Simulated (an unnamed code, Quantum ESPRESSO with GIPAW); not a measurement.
# Working through the 19F shielding tensor of CaTiF6

A GIPAW calculation (PBEsol, plane-wave PAW, Quantum ESPRESSO with GIPAW in a patched development version; no macroscopic shape term) gives this shielding tensor, in ppm and Cartesian axes, for one F site of CaTiF6 (atom 3; bound to TiCa; site symmetry 1):

```
   -130.17       68.01       49.81
     60.24      134.43      213.50
     46.86      214.04        5.43
```

The cell is the R-3 form of a database entry, atoms relaxed, static and at 0 K.

To turn shieldings into shifts, lines fitted to measured solids are used. 19F bound to cations with low empty d or f shells (Ca, Sc, Ti, La and kin; for O also their heavier kin), which semilocal functionals deshield too much: δ = (44.2 − σ) / 1.409, zero at CFCl3, fitted to 5 measured values, from CaF2, LaF3 and ScF3, with a scatter of 5.3 ppm r.m.s., on σ without the shape term. Kinds of site that fitted badly were split off after the misses were seen, so the scatter is that of the points kept.

**Task.** Find the isotropic shielding, the principal values, span and skew, and the reduced anisotropy and asymmetry, and turn them into shifts.

1. The isotropic value is a third of the trace: (-130.17 + 134.43 + 5.43) / 3 = 3.2 ppm.

2. Line positions depend to first order on the symmetric part alone, (σ + σᵀ)/2. The antisymmetric part, at most 3.9 ppm here, drops out. Less the isotropic value, the symmetric part is

```
   -133.40       64.12       48.34
     64.12      131.20      213.77
     48.34      213.77        2.20
```

3. For this traceless matrix D, let p = tr(D²)/6 = 23218 and q = det(D)/2 = 3533572. With φ = arccos(q / p^(3/2)) / 3 = 0.93°, the eigenvalues are 2√p cos(φ + 120°·m): 304.7, -148.1 and -156.6. So σ11 = -153.4, σ22 = -144.9 and σ33 = 307.9 ppm.

4. Span Ω = σ33 − σ11 = 461.3 ppm. Skew κ = 3(σ_iso − σ22)/Ω = 0.96.

5. In the Haeberlen order, zz is the value farthest from σ_iso (307.9), yy the nearest (-144.9). The reduced anisotropy is σ_zz − σ_iso = 304.7 ppm and η = (σ_yy − σ_xx)/(σ_zz − σ_iso) = 0.03.

6. On the shift scale δ = (44.2 − σ) / 1.409: δ_iso = 29.1 ppm, δ11 = 140.2, δ22 = 134.1, δ33 = -187.1 ppm. From the shielding alone, a static powder pattern of a rigid site has its edges at δ11 and δ33 and its peak at δ22; dipolar couplings among these abundant spins would blur it. The line's scatter, 5.3 ppm, is the least error to expect on δ_iso. The slope was fitted to isotropic values, so its use on principal values is an assumption.

Measured cost of this study's runs, whether or not they are used above (PBEsol, CaTiF6, 8 atoms, k-mesh 4×4×4, cutoff 60 Ry), all on 4 MPI ranks of Arm Neoverse V1, shared host:

| program | run | wall time |
| --- | --- | --- |
| Quantum ESPRESSO's pw.x | SCF | 80 s |
| Quantum ESPRESSO's gipaw.x | NMR shieldings | 13 min |

Each time is that of one step. Some steps read the files of earlier runs, which need not all be listed here.

[Banner, clock, file and message-heading lines were taken out of the pw.x and gipaw.x logs.]

[Logs are printed without paths, hosts, clocks, repeated set-up lines and the standing remarks that a program may print on its own settings, such as how far it seeks lower states.]

[Hosts, paths, dates, database ids (printed as entryN), source tags and the programs' standing remarks are cut or masked in the printed files.]

[This study's Quantum ESPRESSO runs used a patched development version (8.0dev).]
